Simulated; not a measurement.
# Preparing CaWO4 (I4_1/a) as a host crystal

Aim: the runs on the perfect crystal CaWO4 (I4_1/a) that a defect calculation needs first.

Calculated with an electronic-structure code; plane-wave PAW DFT, PBEsol; single point of the host's primitive cell on a dense mesh, in the first sound run; inputs show where later runs differ.

### Step 1. The starting structure

The structure is tetragonal, space group I4_1/a (No. 88). The conventional cell has a = 5.223 Å, b = 5.223 Å, c = 11.255 Å, α = 90.00°, β = 90.00°, γ = 90.00°. Nearest to Ca lie 8 O at 2.42 to 2.45 Å. Nearest to W lie 4 O at 1.79 Å. O has 1 W at 1.79 Å and 2 Ca at 2.42 to 2.45 Å nearest. Farther neighbours and most contacts between anions are not listed.

### Step 2. Primitive cell on a dense mesh

A dense mesh gives the host's converged energy, against which the supercell's sampling is tested.

Contents of dense/input.yaml:

```yaml
crystal:
  lattice:
    - [-2.611520642, 2.611520642, 5.6274002673]
    - [2.611520642, -2.611520642, 5.6274002673]
    - [2.611520642, 2.611520642, -5.6274002673]
  atoms:
    - { symbol: Ca, position: [0.25, 0.75, 0.5] }
    - { symbol: Ca, position: [0.5, 0.5, 0.0] }
    - { symbol: W, position: [0.75, 0.25, 0.5] }
    - { symbol: W, position: [0.0, 0.0, 0.0] }
    - { symbol: O, position: [0.1547145591, 0.7573044927, 0.0859641972] }
    - { symbol: O, position: [0.6713402955, 0.0687503619, 0.9140358028] }
    - { symbol: O, position: [0.5952854409, 0.4926955073, 0.4140358028] }
    - { symbol: O, position: [0.0786597045, 0.1812496381, 0.5859641972] }
    - { symbol: O, position: [0.5073044927, 0.9213402955, 0.1025899336] }
    - { symbol: O, position: [0.8187503619, 0.4047145591, 0.8974100664] }
    - { symbol: O, position: [0.2426955073, 0.3286597045, 0.3974100664] }
    - { symbol: O, position: [0.9312496381, 0.8452854409, 0.6025899336] }
basis:
  ecutwfc: 420
  xc_grid: 2
hamiltonian:
  xc: pbesol
kpoints:
  mp_grid: { grid: [8, 8, 8] }
scf:
  occupations: { method: fermi_dirac, width: 0.01 }
  max_iter: 80
```

On the command line:

```console
> dft run input.yaml --threads 4 --pin off --max-ram 7536MiB --backend cpu --events-out ev --progress --plain --runs-dir out
```

Numbers of over 12 decimals in the logs are rounded to 6 here.

Log:

```text
Engine: dft, aarch64-unknown-linux-gnu
Pseudopotentials: kind: paw
Pseudopotential: Ca, paw, valence charge 10, recommended cutoff 420 eV (normal), Ca.paw
Pseudopotential: W, paw, valence charge 14, recommended cutoff 420 eV (normal), W.paw
Pseudopotential: O, paw, valence charge 6, recommended cutoff 420 eV (normal), O.paw
Functional definition: PBEsol
  exchange = pbesol_x
  correlation = pbesol_c
Crystal: 12 atoms, lattice volume = 153.516 Å³
Basis set: ecut = 420 eV, 3027 PW (Γ), exchange–correlation on 90×90×90 points (8 copies of the dense FFT grid, shifted against one another)
Bands: 60, of which v1, the nominal top of the filled ones, is band 48 counted from 1 (47 counted from 0)
Symmetry: 8 space group operations
Space group: I41/a (ITA 88), of the structure as read, at distance tolerance 5.4e-5 Å
k-points: 78 of 512
Non-local potential: Ca, projectors of the file, l = 0: 3, l = 1: 2, l = 2: 2
Non-local potential: W, projectors of the file, l = 0: 3, l = 1: 2, l = 2: 2, l = 3: 1
Non-local potential: O, projectors of the file, l = 0: 2, l = 1: 2, l = 2: 1
PAW form: soft (Blöchl's): semilocal exchange-correlation on the pseudo side does not see the compensation charge
PAW frozen core: Ca, regenerated for the run's functional, and the local potential with it (the file was generated under x = pbe(κ = 0.804, μ = 0.219515), c = pbe(β = 0.066725))
PAW frozen core: W, regenerated for the run's functional, and the local potential with it (the file was generated under x = pbe(κ = 0.804, μ = 0.219515), c = pbe(β = 0.066725))
PAW frozen core: O, regenerated for the run's functional, and the local potential with it (the file was generated under x = pbe(κ = 0.804, μ = 0.219515), c = pbe(β = 0.066725))
PAW one-centre angular grid: Ca, 110 points (default); XC on 64 Gauss nodes
PAW one-centre angular grid: W, 590 points (default); XC on 64 Gauss nodes
PAW one-centre angular grid: O, 110 points (default); XC on 64 Gauss nodes
Initial density: superposition of atomic densities (neutral atoms: chi_scale 0, normalization atom), corrected by the library's trained network
Initial wavefunctions: pseudopotential atomic-orbital guess
Functional: x = pbesol(κ = 0.804, μ = 0.123457), c = pbesol(β = 0.046)
SCF iter   1: F=—  HF=-28599.360599 eV  |F-HF|=—  |Δ(HF+E_count)|=         —  Δρ=1.62e-2  dr2=3.49e-1  ethr=1.77e-3  ⟨swp⟩=7.5  Hψ=20980  notcnv=0  defer=13
preconditioner: auto → Resta (q_TF=auto, 2.523 Å⁻¹)  ε∞=4.6  [insulator: Δε(μ)=3.918 eV  Ē_g=13.809 eV  σ=0.010 eV  W_gap=1.00  n_scr=36 (ndim 8)  ℏωp=26.1 eV  f_vac=0.038  D(μ)=0.00/eV (n_scr^D=0)  ε∞_Penn≈4.6]
SCF iter   2: F=—  HF=-28599.289336 eV  |F-HF|=—  |Δ(HF+E_count)|=   7.13e-2  Δρ=5.09e-3  dr2=4.57e-2  ethr=3.64e-4  ⟨swp⟩=2.0  Hψ=8000  notcnv=0  defer=624
SCF iter   3: F=—  HF=-28599.280865 eV  |F-HF|=—  |Δ(HF+E_count)|=   8.47e-3  Δρ=1.47e-3  dr2=3.40e-3  ethr=4.76e-5  ⟨swp⟩=2.0  Hψ=6235  notcnv=0  defer=234
automatic band count: iteration 3 solves 55 bands in place of 60: the levels show a gap, and the empty bands left out lie too high to hold charge; the band table lists the bands solved (type scf.n_extra_bands for more)
SCF iter   4: F=—  HF=-28599.280591 eV  |F-HF|=—  |Δ(HF+E_count)|=   2.74e-4  Δρ=3.31e-4  dr2=1.39e-4  ethr=3.54e-6  ⟨swp⟩=3.1  Hψ=7955  notcnv=0  defer=234
SCF iter   5: F=—  HF=-28599.280594 eV  |F-HF|=—  |Δ(HF+E_count)|=   3.48e-6  Δρ=7.03e-5  dr2=8.53e-6  ethr=1.45e-7  ⟨swp⟩=2.1  Hψ=6000  notcnv=0  defer=234
SCF iter   6: F=—  HF=-28599.280598 eV  |F-HF|=—  |Δ(HF+E_count)|=   3.33e-6  Δρ=1.98e-5  dr2=6.70e-7  ethr=8.89e-9  ⟨swp⟩=2.7  Hψ=8036  notcnv=0  defer=234
SCF iter   7: F=-28599.280599 eV  HF=-28599.280599 eV  |F-HF|=3.51e-8  |Δ(HF+E_count)|=   1.27e-6  Δρ=3.92e-6  dr2=2.77e-8  ethr=1.60e-10  ⟨swp⟩=2.3  Hψ=8417  notcnv=0
SCF 1 converged in 7 iterations: F = -28599.280599 eV  dr2 = 2.77e-8
  greatest PAW one-centre occupation: 1.000 electrons in one spin orbital (limit 2), on the W atom at site 3 (counted from 0), in its partial waves of l = 0
SCF converged after 7 iterations
Free energy (F): -28599.280599 eV
Harris-Foulkes:  -28599.280599 eV  (|F-HF|=3.51e-8)
Internal energy: -28599.280599 eV  (E = F + TS)
E sigma→0 (E₀):  -28599.280599 eV
Fermi energy:    9.477459 eV
--- Per-component energies (eV) ---
  E_band       = -781.094401
  E_kinetic    = 2847.399257
  E_local      = -6298.551502  (includes V_loc(G=0)·N_el)
  E_nonlocal   = 519.647530
  E_hartree    = 2189.308787
  E_xc         = -1381.687289
  E_vxc        = -1561.123348  (∫ρ·V_xc dr)
  E_paw        = -19762.963002  (= ΣΔE_a)
  E_vpaw       = -667.106277  (= ΣTr[D̂ρ^β])
  E_aug_tail   = 0.019412  (compensation charges beyond the density's cutoff)
  E_ewald      = -6713.417269
  E_core_change = 0.963476  (= ΣΔE_core)
  E_smearing   = -0.000000  (= −TS)
  E_closure    = -0.000000  (closes the sum)
  Σ components = -28599.280599   (vs F -28599.280599, Δ=0.00e0)
```

Run time: 6.3 s. Hardware: 4 threads of Arm Neoverse V2, shared host; peak memory 0.85 GiB.

The column dr2 measures how far the density is from self-consistency, as an energy; F and HF (Harris–Foulkes) agree once it is small.

### Step 3. Self-consistent run

This step: plane-wave PAW DFT, PBEsol; single point of the defect-free supercell, a test of its k-points.

System of this step: CaWO4 (I4_1/a). The cell holds 96 atoms: 16 Ca, 16 W and 64 O. Cell: a = 10.446 Å, b = 10.446 Å, c = 11.255 Å, α = 90.0°, β = 90.0°, γ = 90.0°.

Contents of pristine.sampling/input.yaml:

```yaml
crystal:
  lattice:
    - [10.446082568, 0.0, 0.0]
    - [0.0, 10.446082568, 0.0]
    - [0.0, 0.0, 11.2548005346]
  atoms:
    - { symbol: Ca, position: [0.0, 0.25, 0.75] }
    - { symbol: Ca, position: [0.25, 0.0, 0.25] }
    - { symbol: Ca, position: [0.0, 0.0, 0.5] }
    - { symbol: Ca, position: [0.25, 0.25, 0.0] }
    - { symbol: W, position: [0.0, 0.25, 0.25] }
    - { symbol: W, position: [0.25, 0.0, 0.75] }
    - { symbol: W, position: [0.0, 0.0, 0.0] }
    - { symbol: W, position: [0.25, 0.25, 0.5] }
    - { symbol: O, position: [0.1721385327, 0.3708435659, 0.4130274273] }
    - { symbol: O, position: [0.4221385327, 0.1208435659, 0.9130274273] }
    - { symbol: O, position: [0.0778614673, 0.3791564341, 0.9130274273] }
    - { symbol: O, position: [0.3278614673, 0.1291564341, 0.4130274273] }
    - { symbol: O, position: [0.0778614673, 0.1291564341, 0.3369725727] }
    - { symbol: O, position: [0.3278614673, 0.3791564341, 0.8369725727] }
    - { symbol: O, position: [0.1721385327, 0.1208435659, 0.8369725727] }
    - { symbol: O, position: [0.4221385327, 0.3708435659, 0.3369725727] }
    - { symbol: O, position: [0.1291564341, 0.4221385327, 0.6630274273] }
    - { symbol: O, position: [0.3791564341, 0.1721385327, 0.1630274273] }
    - { symbol: O, position: [0.1208435659, 0.3278614673, 0.1630274273] }
    - { symbol: O, position: [0.3708435659, 0.0778614673, 0.6630274273] }
    - { symbol: O, position: [0.1208435659, 0.0778614673, 0.0869725727] }
    - { symbol: O, position: [0.3708435659, 0.3278614673, 0.5869725727] }
    - { symbol: O, position: [0.1291564341, 0.1721385327, 0.5869725727] }
    - { symbol: O, position: [0.3791564341, 0.4221385327, 0.0869725727] }
    - { symbol: Ca, position: [0.0, 0.75, 0.75] }
    - { symbol: Ca, position: [0.25, 0.5, 0.25] }
    - { symbol: Ca, position: [0.0, 0.5, 0.5] }
    - { symbol: Ca, position: [0.25, 0.75, 0.0] }
    - { symbol: W, position: [0.0, 0.75, 0.25] }
    - { symbol: W, position: [0.25, 0.5, 0.75] }
[... 60 atom lines left out ...]
    - { symbol: O, position: [0.6208435659, 0.8278614673, 0.1630274273] }
    - { symbol: O, position: [0.8708435659, 0.5778614673, 0.6630274273] }
    - { symbol: O, position: [0.6208435659, 0.5778614673, 0.0869725727] }
    - { symbol: O, position: [0.8708435659, 0.8278614673, 0.5869725727] }
    - { symbol: O, position: [0.6291564341, 0.6721385327, 0.5869725727] }
    - { symbol: O, position: [0.8791564341, 0.9221385327, 0.0869725727] }
basis:
  ecutwfc: 420
  xc_grid: 2
hamiltonian:
  xc: pbesol
kpoints:
  mp_grid: { grid: [1, 1, 1] }
scf:
  occupations: { method: fermi_dirac, width: 0.01 }
  max_iter: 80
```

Log:

```text
[...]
Crystal: 96 atoms, lattice volume = 1228.131 Å³
Basis set: ecut = 420 eV, 24001 PW (Γ), exchange–correlation on 144×144×160 points (8 copies of the dense FFT grid, shifted against one another)
Bands: 480, of which v1, the nominal top of the filled ones, is band 384 counted from 1 (383 counted from 0)
Symmetry: 64 space group operations
[...]
k-points: 1
[...]
SCF iter   1: F=—  HF=-228794.831365 eV  |F-HF|=—  |Δ(HF+E_count)|=         —  Δρ=1.62e-2  dr2=2.80e0  ethr=1.77e-3  ⟨swp⟩=6.0  Hψ=2028  notcnv=0  defer=30
[...]
SCF iter   7: F=-228794.193839 eV  HF=-228794.193839 eV  |F-HF|=2.14e-7  |Δ(HF+E_count)|=   6.08e-6  Δρ=3.32e-6  dr2=1.74e-7  ethr=1.30e-10  ⟨swp⟩=3.0  Hψ=835  notcnv=0
SCF 1 converged in 7 iterations: F = -228794.193839 eV  dr2 = 1.74e-7
[...]
SCF converged after 7 iterations
Free energy (F): -228794.193839 eV
[...]
Internal energy: -228794.193839 eV  (E = F + TS)
E sigma→0 (E₀):  -228794.193839 eV
Fermi energy:    9.477661 eV
[...]
```

Wall time 10 s (4 threads); peak memory 1.8 GiB.

Numbers from this step:

```
energy over dense mesh : 5.31e-4 eV/atom
```

(Part 1 of 3 ends here.)

[Logs are printed without paths, hosts, clocks, repeated set-up lines and the standing remarks that a program may print on its own settings, such as how far it seeks lower states.]

[Hosts, paths, dates, database ids (printed as entryN), source tags and the programs' standing remarks are cut or masked in the printed files.]

[Runs of the host that timed out are not shown.]

[For some hosts the program warned that the k-mesh of the response run may be too coarse for force constants and the static dielectric constant; such warnings are not always shown.]
